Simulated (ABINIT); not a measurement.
Two runs on Rb2NaYF6 (Fm-3m).

```
Rb Na Y F
1.0
     0.00000    4.44750    4.44750
     4.44750    0.00000    4.44750
     4.44750    4.44750    0.00000
Rb Na Y F
2 1 1 6
Direct
  0.25000 0.25000 0.25000
  0.75000 0.75000 0.75000
  0.50000 0.50000 0.50000
  0.00000 0.00000 0.00000
  0.75600 0.24400 0.24400
  0.24400 0.75600 0.24400
  0.24400 0.75600 0.75600
  0.75600 0.24400 0.75600
  0.24400 0.24400 0.75600
  0.75600 0.75600 0.24400
```

The cell and positions come from the Crystallography Open Database and are kept as given unless a step says otherwise.

The first (ABINIT, G0W0 on PBEsol, norm-conserving files, 2×2×2 mesh, 254 bands, screening to 130.6 eV, Godby-Needs plasmon pole) moved the gap on the mesh from 6.52 eV to 9.82 eV.

Q: What gap does the second give (ABINIT, evGW0 on PBEsol, norm-conserving files, 2×2×2 mesh, 254 bands, screening to 130.6 eV, Godby-Needs plasmon pole, carried to self-consistency)?

10.33 eV, that is +0.50 eV from the first. Updating the levels in G widens the gap a little.

The 2×2×2 mesh is coarse for this cell, which bears on the long-range parts of exchange and screening.

The many-body steps are scalar-relativistic: spin-orbit coupling is not in them.

Measured cost of this study's runs, whether or not they are used above (ABINIT, PBEsol, Rb2NaYF6, 10 atoms, cutoff 38 Ha), on shared hosts:

| run | k-mesh | bands | screening cutoff | frequencies | hardware | runs | wall time |
| --- | --- | --- | --- | --- | --- | --- | --- |
| SCF | 4×4×4 | – | – | – | 4 MPI ranks of Arm Neoverse V1 | 1 | 98 s |
| states at fixed density | 2×2×2 | 278 | – | – | 3 MPI ranks of Arm Neoverse V1 | 1 | 4.5 min |
| screening | 2×2×2 | 254 | 4.8 Ha | plasmon pole | 4 MPI ranks of Arm Neoverse V1 | 1 | 2.5 min |
| G0W0 self-energy | 2×2×2 | 254 | 4.8 Ha | plasmon pole | 4 MPI ranks of Arm Neoverse V1 | 1 | 31 s |
| evGW0 self-energy, one cycle | 2×2×2 | 254 | 4.8 Ha | plasmon pole | 4 MPI ranks of Arm Neoverse V1 | 3 | 7.9 to 8 min each |

Each time is that of one step. Some steps read the files of earlier runs, which need not all be listed here.

[Paths, hosts, dates, memory and timing lines, banners, echoed tables and standing remarks are left out of the program output.]

[Logs are printed without paths, hosts, clocks, repeated set-up lines and the standing remarks that a program may print on its own settings, such as how far it seeks lower states.]

[Runs of the session that timed out or met a known fault of the program may be left out.]

[Hosts, paths, dates, database ids (printed as entryN), source tags and the programs' standing remarks are cut or masked in the printed files.]

[G0W0 gaps are taken among the corrected bands and points alone; a level outside them can change the order at an edge.]

[Where the unnamed code stands beside ABINIT at settings called matched, ABINIT's density can come from a denser mesh and the files from another edition; pairs whose starting gaps differed by over 0.03 eV were left out, so agreement reads better than it is.]
